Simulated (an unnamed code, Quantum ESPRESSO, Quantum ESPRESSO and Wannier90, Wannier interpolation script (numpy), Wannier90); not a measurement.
**SiOs: spin Hall conductivity from Wannier functions**

How well does SiOs turn a charge current into a spin current?

Main program and level: Quantum ESPRESSO and Wannier90; PBE, plane waves, spinors with spin–orbit coupling; Wannier interpolation.

## Step 1: The structure

It takes space group Pm-3m (No. 221, cubic). Conventional cell: a = 2.938 Å, b = 2.938 Å, c = 2.938 Å, α = 90.00°, β = 90.00°, γ = 90.00°. Si has 8 Os at 2.54 Å nearest. Os has 8 Si at 2.54 Å nearest. Farther neighbours are not listed.

The cell is taken from the Materials Project. The cell comes from a database of computed structures and need not be a phase that has been made.

## Step 2: The state with spin–orbit coupling

A spin Hall current needs spin–orbit coupling here, so the states are spinors from the start. The run fixes the density and the energy scale for the windows of the Wannier step.

scf.in

```
&control
  calculation = 'scf', prefix = 'w', outdir = './tmp', pseudo_dir = './pseudo'
/
&system
  ibrav = 0, nat = 2, ntyp = 2
  ecutwfc = 63
  occupations = 'smearing', smearing = 'mp', degauss = 0.009996
  nbnd = 37
  noncolin = .true., lspinorb = .true.
/
&electrons
  conv_thr = 1e-09, mixing_beta = 0.4, mixing_mode = 'plain', electron_maxstep = 100
/
CELL_PARAMETERS angstrom
 2.93778900 0.00000000 0.00000000
 0.00000000 2.93778900 0.00000000
 0.00000000 0.00000000 2.93778900
ATOMIC_SPECIES
 Si 1.0 Si.upf
 Os 1.0 Os.upf
ATOMIC_POSITIONS crystal
 Si 0.50000000 0.50000000 0.50000000
 Os 0.00000000 0.00000000 0.00000000
K_POINTS automatic
 9 9 9 0 0 0
```

Launch:

```
$ OMP_NUM_THREADS=1 mpirun -n 2 pw.x -nk 2 -in scf.in > scf.out
```

The program printed:

```text
[excerpt: banner, timings and solver notes left out]
Program PWSCF v.7.5 starts
     bravais-lattice index     =            0
     lattice parameter (alat)  =       5.5516  a.u.
     unit-cell volume          =     171.1033 (a.u.)^3
     number of atoms/cell      =            2
     number of atomic types    =            2
     number of electrons       =        20.00
     number of Kohn-Sham states=           37
     kinetic-energy cutoff     =      63.0000  Ry
     charge density cutoff     =     252.0000  Ry
     scf convergence threshold =      1.0E-09
     mixing beta               =       0.4000
     number of iterations used =            8  plain     mixing
     Exchange-correlation= PBE
                           (   1   4   3   4   0   0   0)
     Non magnetic calculation with spin-orbit
     celldm(1)=   5.551617  celldm(2)=   0.000000  celldm(3)=   0.000000
     celldm(4)=   0.000000  celldm(5)=   0.000000  celldm(6)=   0.000000
     crystal axes: (cart. coord. in units of alat)
               a(1) = (   1.000000   0.000000   0.000000 )
               a(2) = (   0.000000   1.000000   0.000000 )
               a(3) = (   0.000000   0.000000   1.000000 )
     reciprocal axes: (cart. coord. in units 2 pi/alat)
               b(1) = (  1.000000  0.000000  0.000000 )
               b(2) = (  0.000000  1.000000  0.000000 )
               b(3) = (  0.000000  0.000000  1.000000 )
     PseudoPot. # 1 for Si read from file:
     ./pseudo/Si.upf
     Pseudo is Norm-conserving + core correction, Zval =  4.0
     Generated using ONCVPSP code by D. R. Hamann
     PseudoPot. # 2 for Os read from file:
     ./pseudo/Os.upf
     Pseudo is Norm-conserving + core correction, Zval = 16.0
     Generated using ONCVPSP code by D. R. Hamann
     atomic species   valence    mass     pseudopotential
     Si                4.00     1.00000     Si( 1.00)
     Os               16.00     1.00000     Os( 1.00)
     48 Sym. Ops., with inversion, found
   Cartesian axes
     site n.     atom                  positions (alat units)
         1        Si     tau(   1) = (   0.5000000   0.5000000   0.5000000  )
         2        Os     tau(   2) = (   0.0000000   0.0000000   0.0000000  )
     number of k points=    35  Methfessel-Paxton smearing, width (Ry)=  0.0100
                       cart. coord. in units 2pi/alat
        k(    1) = (   0.0000000   0.0000000   0.0000000), wk =   0.0013717
        k(    2) = (   0.0000000   0.0000000   0.1111111), wk =   0.0082305
[... cut ...]
    11.5312  11.5312  14.3598  14.3598  14.5258  14.5258  17.9315  17.9315
    19.0609  19.0609  19.4752  19.4752  21.5282  21.5282  25.1264  25.1264
    25.2820  25.2820  28.2015  28.2015  30.1671  30.1671  30.6856  30.6856
    37.1084  37.1084  37.7542  37.7542  37.7741
          k = 0.3333 0.3333 0.4444 (  1446 PWs)   bands (ev):
   -65.0977 -65.0977 -33.5889 -33.5889 -21.5530 -21.5530 -21.4979 -21.4979
    11.9953  11.9953  13.9918  13.9918  14.1745  14.1745  18.4957  18.4957
    19.4351  19.4351  20.3572  20.3572  20.9194  20.9194  23.5329  23.5329
    26.5357  26.5357  28.3474  28.3474  28.8094  28.8094  30.7104  30.7104
    35.4351  35.4351  38.1719  38.1720  39.9403
          k = 0.3333 0.4444 0.4444 (  1451 PWs)   bands (ev):
   -65.0953 -65.0953 -33.5968 -33.5968 -21.5706 -21.5706 -21.5162 -21.5162
    12.3477  12.3477  13.7366  13.7366  13.9466  13.9466  18.9979  18.9979
    19.3087  19.3087  20.8938  20.8938  21.5410  21.5410  23.4003  23.4003
    25.1958  25.1958  28.4641  28.4641  29.3523  29.3523  30.0572  30.0572
    33.1849  33.1849  39.6073  39.6074  41.7691
          k = 0.4444 0.4444 0.4444 (  1436 PWs)   bands (ev):
   -65.0927 -65.0927 -33.6043 -33.6043 -21.5612 -21.5612 -21.5604 -21.5604
    12.9719  12.9719  13.3830  13.3830  13.5545  13.5545  17.9745  17.9745
    20.7677  20.7677  21.7110  21.7110  22.2032  22.2032  23.8939  23.8939
    24.4199  24.4199  28.6028  28.6028  28.7132  28.7132  29.1045  29.1045
    30.7738  30.7738  42.3346  42.3367  42.3388
     the Fermi energy is    20.9358 ev
!    total energy              =    -211.25469864 Ry
     estimated scf accuracy    <          3.8E-10 Ry
     smearing contrib. (-TS)   =      -0.00014077 Ry
     internal energy E=F+TS    =    -211.25455786 Ry
     The total energy is F=E-TS. E is the sum of the following terms:
     one-electron contribution =     -43.20744916 Ry
     hartree contribution      =      34.27359330 Ry
     xc contribution           =     -44.81834220 Ry
     ewald contribution        =    -157.50235980 Ry
     convergence has been achieved in   8 iterations
     XML data file, charge density, pseudopotentials, collected wavefunctions
     Called by init_run:
     Called by electrons:
     Called by c_bands:
     Called by *egterg:
     Called by h_psi:
                                        0.00s GPU  (     608 calls)
     General routines
     Parallel routines
=------------------------------------------------------------------------------=
   JOB DONE.
=------------------------------------------------------------------------------=
=------------------------------------------------------------------------------=
   JOB DONE.
=------------------------------------------------------------------------------=
```

It took 24 s on 2 MPI ranks of Arm Neoverse V2, shared host.

Numbers from this step:

```
Fermi energy : 20.94 eV
```

The run, held to time reversal, converged; its Fermi energy lies at 20.94 eV on this program's zero.

## Step 3: Reference path

A path that lies mostly off the mesh serves as the test of the interpolation.

bands.in

```
&control
  calculation = 'bands', prefix = 'w', outdir = './tmp', pseudo_dir = './pseudo', verbosity = 'low'
/
&system
  ibrav = 0, nat = 2, ntyp = 2
  ecutwfc = 63
  occupations = 'smearing', smearing = 'mp', degauss = 0.009996
  nbnd = 37
  noncolin = .true., lspinorb = .true.
/
&electrons
  conv_thr = 1e-09, mixing_beta = 0.4, mixing_mode = 'plain', electron_maxstep = 100, diago_full_acc = .true.
/
CELL_PARAMETERS angstrom
 2.93778900 0.00000000 0.00000000
 0.00000000 2.93778900 0.00000000
 0.00000000 0.00000000 2.93778900
ATOMIC_SPECIES
 Si 1.0 Si.upf
 Os 1.0 Os.upf
ATOMIC_POSITIONS crystal
 Si 0.50000000 0.50000000 0.50000000
 Os 0.00000000 0.00000000 0.00000000
K_POINTS crystal_b
6
 0.00000000 0.00000000 0.00000000 10
 0.00000000 0.50000000 0.00000000 10
 0.50000000 0.50000000 0.00000000 10
 0.00000000 0.00000000 0.00000000 10
 0.50000000 0.50000000 0.50000000 10
 0.00000000 0.50000000 0.00000000 10
```

Launch:

```
$ OMP_NUM_THREADS=1 mpirun -n 2 pw.x -nk 2 -in bands.in > bands.out
```

The program printed:

```text
[excerpt: banner, timings and solver notes left out]
[banner, memory and clock lines left out]
     bravais-lattice index     =            0
     lattice parameter (alat)  =       5.5516  a.u.
     unit-cell volume          =     171.1033 (a.u.)^3
     number of atoms/cell      =            2
     number of atomic types    =            2
     number of electrons       =        20.00
     number of Kohn-Sham states=           37
     kinetic-energy cutoff     =      63.0000  Ry
     charge density cutoff     =     252.0000  Ry
     Exchange-correlation= PBE
[...]
31.5520  31.5520  34.7650  34.7650  36.8336
          k = 0.0000 0.5000 0.0000 (  1422 PWs)   bands (ev):
   -65.1144 -65.1144 -33.5363 -33.5363 -21.5303 -21.5303 -21.2674 -21.2674
    11.1882  11.1882  11.4417  11.4417  16.3238  16.3238  17.2127  17.2127
    17.5818  17.5818  20.8836  20.8836  22.6516  22.6516  25.9250  25.9250
    29.1881  29.1881  30.0986  30.0986  30.2261  30.2261  30.4876  30.4876
    30.8785  30.8785  33.9205  33.9205  36.6701
     XML data file, pseudopotentials, collected wavefunctions
                                        0.00s GPU  (     966 calls)
                                        0.00s GPU  (     966 calls)
```

It took 26 s on 2 MPI ranks; 52 s of CPU time.

## Step 4: Non-self-consistent run

This interface needs every point of a uniform mesh, without symmetry, and many empty states for the outer window.

nscf.in

```
&control
  calculation = 'nscf', prefix = 'w', outdir = './tmp', pseudo_dir = './pseudo', verbosity = 'low'
/
&system
  ibrav = 0, nat = 2, ntyp = 2
  ecutwfc = 63
  occupations = 'smearing', smearing = 'mp', degauss = 0.009996
  nbnd = 62
  noncolin = .true., lspinorb = .true.
  nosym = .true., noinv = .true.
/
&electrons
  conv_thr = 1e-09, mixing_beta = 0.4, mixing_mode = 'plain', electron_maxstep = 100, diago_full_acc = .true.
/
CELL_PARAMETERS angstrom
 2.93778900 0.00000000 0.00000000
 0.00000000 2.93778900 0.00000000
 0.00000000 0.00000000 2.93778900
ATOMIC_SPECIES
 Si 1.0 Si.upf
 Os 1.0 Os.upf
ATOMIC_POSITIONS crystal
 Si 0.50000000 0.50000000 0.50000000
 Os 0.00000000 0.00000000 0.00000000
K_POINTS crystal
125
 0.0000000000 0.0000000000 0.0000000000 0.00800000
 0.0000000000 0.0000000000 0.2000000000 0.00800000
 0.0000000000 0.0000000000 0.4000000000 0.00800000
 ... (the rest of the uniform mesh)
```

Launch:

```
$ OMP_NUM_THREADS=1 mpirun -n 2 pw.x -nk 2 -in nscf.in > nscf.out
```

The program printed:

```text
[excerpt: banner, timings and solver notes left out]
[banner, memory and clock lines left out]
     bravais-lattice index     =            0
     lattice parameter (alat)  =       5.5516  a.u.
     unit-cell volume          =     171.1033 (a.u.)^3
     number of atoms/cell      =            2
     number of atomic types    =            2
     number of electrons       =        20.00
     number of Kohn-Sham states=           62
     kinetic-energy cutoff     =      63.0000  Ry
     charge density cutoff     =     252.0000  Ry
[...]
Dense  grid:    11513 G-vectors     FFT dimensions: (  30,  30,  30)
     The potential is recalculated from file :
     ./tmp/w.save/charge-density
     Starting wfcs are   28 randomized atomic wfcs +   34 random wfcs
     Band Structure Calculation
     End of band structure calculation
     Number of k-points >= 100: set verbosity='high' to print the bands.
     the Fermi energy is    20.8407 ev
     (compare with:    20.9358 eV, computed in scf)
     XML data file, pseudopotentials, collected wavefunctions
                                        0.00s GPU  (    2159 calls)
                                        0.00s GPU  (    2159 calls)
```

It took 1.9 min on 2 MPI ranks; 3.9 min of CPU time.

## Step 5: The interface to Wannier90

Overlaps between neighbouring points give spreads and the position operator; the spin matrices serve the spin current.

pw2wan.in

```
&inputpp
  outdir = './tmp', prefix = 'w', seedname = 'w'
  write_mmn = .true., write_amn = .true., write_spn = .true., spn_formatted = .true.
/
```

Launch:

```
$ OMP_NUM_THREADS=1 mpirun -n 2 pw2wannier90.x -in pw2wan.in > pw2wannier90.out
```

The program printed:

```text
[excerpt: banner, timings and solver notes left out]
[banner, memory and clock lines left out]
     Reading nscf_save data
     ./tmp/w.save/
     IMPORTANT: XC functional enforced from input :
     Exchange-correlation= PBE
                           (   1   4   3   4   0   0   0)
     Any further DFT definition will be discarded
     Please, verify this is what you really want
     Reading collected, re-writing distributed wavefunctions
      Spin CASE ( non-collinear )
  Wannier mode is: standalone
  -----------------
  *** Reading nnkp
  -----------------
[...]
0.500000    0.500000    0.500000  1  1  1    1.000000
[... cut ...]
  *** Compute  A projections
  Number of local k points =      125
  AMN calculated
  ---------------
  *** Compute  M
  ---------------
  Number of local k points =      125
  MMN calculated
  ------------------
  *** Compute  Spin
  ------------------
  Number of local k points =      125
  SPIN calculated
  *** Orbital terms are not computed
  *** SHC terms are not computed
  ----------------
  *** Write bands
  ----------------
  *** Plot info is not printed
  *** Parity info is not printed
  ------------
  *** Stop pp
  ------------
     Internal routines:
     Internal routines:
```

Wall time 29 s (2 MPI ranks).

## Step 6: Wannier90

The subspace is chosen for smoothness across the zone with the frozen states kept; with no localisation steps the functions are the projections of the trial orbitals on that subspace.

w.win

```
num_wann = 26
num_bands = 54
exclude_bands = 1-8
dis_win_max = 57.35
dis_froz_max = 23.94
dis_num_iter = 40
dis_conv_tol = 1e-7
dis_mix_ratio = 0.8
num_iter = 0
conv_tol = 1e-6
conv_window = 4
num_print_cycles = 50
guiding_centres = true
spinors = true
spn_formatted = true
write_u_matrices = true
begin projections
f=0.500000,0.500000,0.500000:s;p
f=0.000000,0.000000,0.000000:s;p;d
end projections
begin unit_cell_cart
ang
 2.93778900 0.00000000 0.00000000
 0.00000000 2.93778900 0.00000000
 0.00000000 0.00000000 2.93778900
end unit_cell_cart
begin atoms_frac
Si 0.50000000 0.50000000 0.50000000
Os 0.00000000 0.00000000 0.00000000
end atoms_frac
mp_grid = 5 5 5
begin kpoints
 0.0000000000 0.0000000000 0.0000000000
 0.0000000000 0.0000000000 0.2000000000
 0.0000000000 0.0000000000 0.4000000000
 ... (the rest of the uniform mesh)
end kpoints
```

Launch:

```
$ OMP_NUM_THREADS=1 mpirun -n 2 wannier90.x w > wannier90.out
```

The program printed:

```text
[excerpt: banners, tables of k-points and intermediate centres left out]
                                    SYSTEM
                                    ------
                              Lattice Vectors (Ang)
                    a_1     2.937789   0.000000   0.000000
                    a_2     0.000000   2.937789   0.000000
                    a_3     0.000000   0.000000   2.937789
                   Unit Cell Volume:      25.35489  (Ang^3)
                        Reciprocal-Space Vectors (Ang^-1)
                    b_1     2.138746   0.000000   0.000000
                    b_2     0.000000   2.138746   0.000000
                    b_3     0.000000   0.000000   2.138746
 *----------------------------------------------------------------------------*
 |   Site       Fractional Coordinate          Cartesian Coordinate (Ang)     |
 +----------------------------------------------------------------------------+
 | si   1   0.50000   0.50000   0.50000   |    1.46889   1.46889   1.46889    |
 | os   1   0.00000   0.00000   0.00000   |    0.00000   0.00000   0.00000    |
 *----------------------------------------------------------------------------*
                                ------------
                                K-POINT GRID
[... cut ...]
  WF centre and spread    8  (  1.468894,  1.468894,  1.468894 )     1.27645090
  WF centre and spread    9  ( -0.000000, -0.000000,  0.000000 )     2.10437775
  WF centre and spread   10  ( -0.000000, -0.000000, -0.000000 )     2.10437776
  WF centre and spread   11  (  0.000000,  0.000000,  0.000000 )     2.28383367
  WF centre and spread   12  (  0.000000, -0.000000,  0.000000 )     2.28383367
  WF centre and spread   13  (  0.000000,  0.000000, -0.000000 )     2.28388046
  WF centre and spread   14  (  0.000000, -0.000000,  0.000000 )     2.28388046
  WF centre and spread   15  ( -0.000000, -0.000000, -0.000000 )     2.28388046
  WF centre and spread   16  ( -0.000000, -0.000000,  0.000000 )     2.28388046
  WF centre and spread   17  (  0.000000, -0.000000, -0.000000 )     1.01716270
  WF centre and spread   18  ( -0.000000, -0.000000, -0.000000 )     1.01716270
  WF centre and spread   19  ( -0.000000,  0.000000, -0.000000 )     1.10456051
  WF centre and spread   20  (  0.000000, -0.000000, -0.000000 )     1.10456051
  WF centre and spread   21  (  0.000000, -0.000000, -0.000000 )     1.10456051
  WF centre and spread   22  ( -0.000000, -0.000000, -0.000000 )     1.10456051
  WF centre and spread   23  (  0.000000,  0.000000,  0.000000 )     1.01716339
  WF centre and spread   24  ( -0.000000,  0.000000,  0.000000 )     1.01716339
  WF centre and spread   25  ( -0.000000,  0.000000, -0.000000 )     1.10456139
  WF centre and spread   26  (  0.000000,  0.000000, -0.000000 )     1.10456139
  Sum of centres and spreads ( 11.751156, 11.751156, 11.751156 )    38.71296685
         Spreads (Ang^2)       Omega I      =    22.679898895
        ================       Omega D      =     0.000876650
                               Omega OD     =    16.032191304
    Final Spread (Ang^2)       Omega Total  =    38.712966848
 Writing checkpoint file w.chk... done
 *---------------------------------------------------------------------------*
 |                               PLOTTING                                    |
 *---------------------------------------------------------------------------*
 *===========================================================================*
 *===========================================================================*
 All done: wannier90 exiting
```

Wannier90's subspace iteration was stopped at its cap, which is common practice; the check of the interpolation is the first test of the model.

This step gave:

* gauge-invariant spread: 22.68 Å²
* diagonal spread: 8.77e-4 Å²
* off-diagonal spread: 16.03 Å²
* total spread: 38.71 Å²

(Continued in part 2 of 2.)

[Logs and program files are shortened in this print: banners, set-up blocks, solver, clock and traceback lines can be left out without a mark of their own.]

[Logs are printed without paths, hosts, clocks, repeated set-up lines and the standing remarks that a program may print on its own settings, such as how far it seeks lower states.]

[Hosts, paths, dates, database ids (printed as entryN), source tags and the programs' standing remarks are cut or masked in the printed files.]

[Where a cell is said to come from a database of computed structures, the database is the Materials Project.]

[Lattice constants of own cells that a recipe calls measured were typed without a cited source.]
